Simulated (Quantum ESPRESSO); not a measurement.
# N K ELNES/XANES of Sr3SbN (Pm-3m) from DFT, part 2 of 2

What does one-electron theory with a core hole give for the N K edge of Sr3SbN (Pm-3m)?

Quantum ESPRESSO 7.5; X-ray absorption near-edge structure, plane-wave PAW LDA, one-electron final states by a Lanczos continued fraction.

So far. Step 8 (Spectrum with XCH, N atom 5): The total-energy difference is 399.07 eV. One term is added: -7.76 eV, since the hole is spin-paired here and a spin-polarised one costs that much less in the free atom (computed apart). The photon energy is then 391.31 eV. The functional leaves an error in such absolute values: in the free atom LDA prices this hole 3.5 eV below PBE (computed apart), and PBE is itself good to a few eV. Step 12 (Spectrum with HCH, N atom 5): The scaled spectrum changes by 44 % r.m.s.

## Step 15: Spectrum with XCH, N atom 5 (continued)

```
E (eV)  first run  this run
  -2.0       0.07      0.08
  -1.0       0.12      0.16
   0.0       0.46      0.78
   1.0       1.30      1.25
   2.0       1.03      0.97
   3.0       1.08      0.91
   4.0       1.08      1.26
   5.0       1.93      2.77
   6.0       2.16      2.01
   7.0       1.43      0.97
   8.0       1.38      1.00
   9.0       0.89      0.48
  10.0       0.65      0.52
  11.0       0.62      0.66
  12.0       0.58      0.70
  13.0       0.61      0.75
  14.0       0.76      0.81
  15.0       0.72      0.74
  16.0       0.62      0.62
  17.0       0.65      0.71
  18.0       0.71      0.89
  19.0       0.91      1.16
  20.0       1.22      0.72
  21.0       0.66      0.65
  22.0       0.79      0.84
  23.0       0.95      0.70
  24.0       0.74      0.63
  25.0       0.70      0.60
  26.0       0.54      0.48
  27.0       0.44      0.42
  28.0       0.45      0.54
  29.0       0.58      0.62
  30.0       0.48      0.63
  31.0       0.56      0.64
  32.0       0.73      0.81
```

The scaled spectrum changes by 26 % r.m.s. The highest intensity below 16 eV goes from 5.5 eV (2.33) to 5.2 eV (2.97).

The photon energy of the zero moves by +0.30 eV.

## Step 16: Supercell without a hole, the energy reference

The cell and cutoff change for the next run, so it gets a reference energy of its own.

Input file scf.in:

```
&control
   calculation='scf', prefix='x', pseudo_dir='../pp', outdir='tmp', tprnfor=.true.
/
&system
   ibrav=0, nat=10, ntyp=3, nbnd=49
   ecutwfc=35, ecutrho=250
   occupations='smearing', smearing='mv', degauss=0.015
/
&electrons
   conv_thr=1.0e-07, electron_maxstep=120
   mixing_beta=0.5
/
ATOMIC_SPECIES
Sb 1.0 Sb.lda-n-kjpaw.UPF
Sr 1.0 Sr.lda-spn-kjpaw.UPF
N 1.0 N.lda-n-kjpaw.UPF
CELL_PARAMETERS angstrom
  5.19496514 0.00000000 5.19496514
  0.00000000 5.19496514 5.19496514
  0.00000000 -5.19496514 5.19496514
ATOMIC_POSITIONS crystal
Sb   0.00000000 0.00000000 0.00000000
Sb   0.00000000 0.50000000 0.50000000
Sr   0.50000000 0.00000000 0.00000000
Sr   0.50000000 0.50000000 0.50000000
Sr   0.50000000 0.00000000 0.50000000
Sr   0.50000000 0.50000000 0.00000000
Sr   0.00000000 0.50000000 0.00000000
Sr   0.00000000 0.00000000 0.50000000
N    0.50000000 0.25000000 0.75000000
N    0.50000000 0.75000000 0.25000000
K_POINTS automatic
5 5 5 0 0 0
```

Launch:

```bash
> OMP_NUM_THREADS=1 mpirun --oversubscribe --bind-to none -np 4 pw.x -nk 4 -in scf.in > scf.out
```

The job ended after 19 s (4 MPI ranks of AMD EPYC 9R45, shared host; peak memory 0.26 GiB).

## Step 17: Supercell with XCH, N atom 5

A test of how far the result depends on this setting.

Changed against the first core-hole run: cutoff (Ry) to 35 and density cutoff (Ry) to 250.

scf.in, as its differences from that of step 16:

```diff
@@ -4,3 +4,3 @@
 &system
-   ibrav=0, nat=10, ntyp=3, nbnd=49
+   ibrav=0, nat=10, ntyp=4, nbnd=50
    ecutwfc=35, ecutrho=250
@@ -15,2 +15,3 @@
 Sr 1.0 Sr.lda-spn-kjpaw.UPF
+N0 1.0 N.lda-n-kjpaw-1sch.UPF
 N 1.0 N.lda-n-kjpaw.UPF
@@ -29,3 +30,3 @@
 Sr   0.00000000 0.00000000 0.50000000
-N    0.50000000 0.25000000 0.75000000
+N0   0.50000000 0.25000000 0.75000000
 N    0.50000000 0.75000000 0.25000000
```

The job ended after 21 s (4 MPI ranks; peak memory 0.27 GiB; 85 s of CPU time).

## Step 18: Spectrum with XCH, N atom 5

Changed against the first core-hole run: cutoff (Ry) to 35 and density cutoff (Ry) to 250.

Input file xspectra.in:

```
&input_xspectra
   calculation='xanes_dipole', edge='K'
   prefix='x', outdir='tmp', xiabs=3, xe0=8.7573
   xonly_plot=.false., x_save_file='xanes.sav'
   xniter=3000, xcheck_conv=20, xerror=0.005
   xcoordcrys=.false., xepsilon(1)=1, xepsilon(2)=0, xepsilon(3)=0
/
&plot
   xnepoint=413, xemin=-10, xemax=45, terminator=.true., cut_occ_states=.true.
   xgamma=0.4
/
&pseudos
   filecore='../N.wfc'
/
&cut_occ
   cut_desmooth=0.1, cut_stepl=0.05, cut_stepu=0.05, cut_ierror=1e-5
/
6 6 6 0 0 0
```

Launch:

```bash
> OMP_NUM_THREADS=1 mpirun --oversubscribe --bind-to none -np 4 xspectra.x -nk 4 -in xspectra.in > xspectra.out
```

It took 61 s on 4 MPI ranks; peak memory 0.2 GiB; 4.1 min of CPU time.

These settings depart from the first run's and aren't meant as converged.

The scaled spectrum changes by 8 % r.m.s. The highest intensity below 16 eV goes from 5.5 eV (2.33) to 5.3 eV (2.31).

```
E (eV)  first run  this run
  -2.0       0.07      0.07
  -0.5       0.20      0.27
   1.0       1.30      1.28
   2.5       1.11      1.17
   4.0       1.08      1.14
   5.5       2.33      2.29
   7.0       1.43      1.29
   8.5       1.36      1.17
  10.0       0.65      0.64
  11.5       0.58      0.58
  13.0       0.61      0.64
  14.5       0.78      0.74
  16.0       0.62      0.60
  17.5       0.73      0.72
  19.0       0.91      0.99
  20.5       0.79      0.70
  22.0       0.79      0.82
  23.5       0.88      0.81
  25.0       0.70      0.72
  26.5       0.47      0.46
  28.0       0.45      0.45
  29.5       0.54      0.50
  31.0       0.56      0.57
```

## Step 19: What the core hole does

Both curves are counted from their own zero, so only the shift of weight within the empty states shows.

```
E (eV)  no hole   XCH
  -2.0     0.04  0.07
  -1.0     0.06  0.12
   0.0     0.11  0.46
   1.0     0.28  1.30
   2.0     1.16  1.03
   3.0     1.23  1.08
   4.0     1.02  1.08
   5.0     0.90  1.93
   6.0     0.96  2.16
   7.0     2.12  1.43
   8.0     1.82  1.38
   9.0     1.44  0.89
  10.0     1.75  0.65
  11.0     1.13  0.62
  12.0     0.80  0.58
  13.0     0.76  0.61
  14.0     0.64  0.76
  15.0     0.77  0.72
  16.0     0.65  0.62
  17.0     0.81  0.65
  18.0     0.60  0.71
  19.0     0.69  0.91
  20.0     0.72  1.22
  21.0     1.07  0.66
  22.0     0.89  0.79
  23.0     0.66  0.95
  24.0     0.95  0.74
  25.0     1.00  0.70
  26.0     0.78  0.54
  27.0     0.72  0.44
  28.0     0.61  0.45
  29.0     0.45  0.58
  30.0     0.57  0.48
  31.0     0.51  0.56
  32.0     0.54  0.73
```

With each curve scaled to its own mean, the area from −2 to 6 eV with the hole is 8.2 against 5.2, and the centre of weight from −1 to 20 eV moves by -0.7 eV: the hole pulls the absorber's empty states down.

## Step 20: What came out

```
absorber and edge                               : N K, atom 5 of the ground-state input (counted from 1)
surroundings                                    : 6 Sr at 2.60 Å (octahedral, site symmetry m-3m)
highest intensity below 16 eV                   : 5.5 eV above the zero, height 2.33
photon energy of the zero, with the added terms : 391.3 eV (raw 399.1 eV; LDA puts this hole about 4 eV below PBE, itself good to a few eV)
```

**Reading.** The N K edge of atom 5, with 6 Sr at 2.60 Å (octahedral, site symmetry m-3m), has its highest intensity of the first 16 eV at 5.5 eV above the zero, near 397 eV in photon energy (LDA puts this hole about 4 eV below PBE, itself good to a few eV), 2.3 times the mean level of the first 20 eV (Lorentzian half width 0.4 eV). With each curve scaled to its own mean, the area from −2 to 6 eV with the hole is 8.2 against 5.2, and the centre of weight from −1 to 20 eV moves by -0.7 eV: the hole pulls the absorber's empty states down. Changing the core hole from full to half alters the shape by 44 % r.m.s., so the choice matters here. Changing the supercell atoms from 10 to 5 alters the shape by 26 % r.m.s., so the choice matters here. Lifetime broadening is put in by hand, and intensities beyond about 20 eV depend on it and on the partial waves. The structure is a computed Materials Project entry and may be a hypothetical form.

[Logs are printed without paths, hosts, clocks, repeated set-up lines and the standing remarks that a program may print on its own settings, such as how far it seeks lower states.]

[Hosts, paths, dates, database ids (printed as entryN), source tags and the programs' standing remarks are cut or masked in the printed files.]

[Lists of maxima count a maximum above −3 eV only where it reaches 4 % of the highest in the window and stands out from its surroundings by 2 % of it (1.5 % where it reaches 55 %); shoulders and weaker maxima are passed over, and of the rest the first, up to two pre-edge ones and the few strongest are named.]
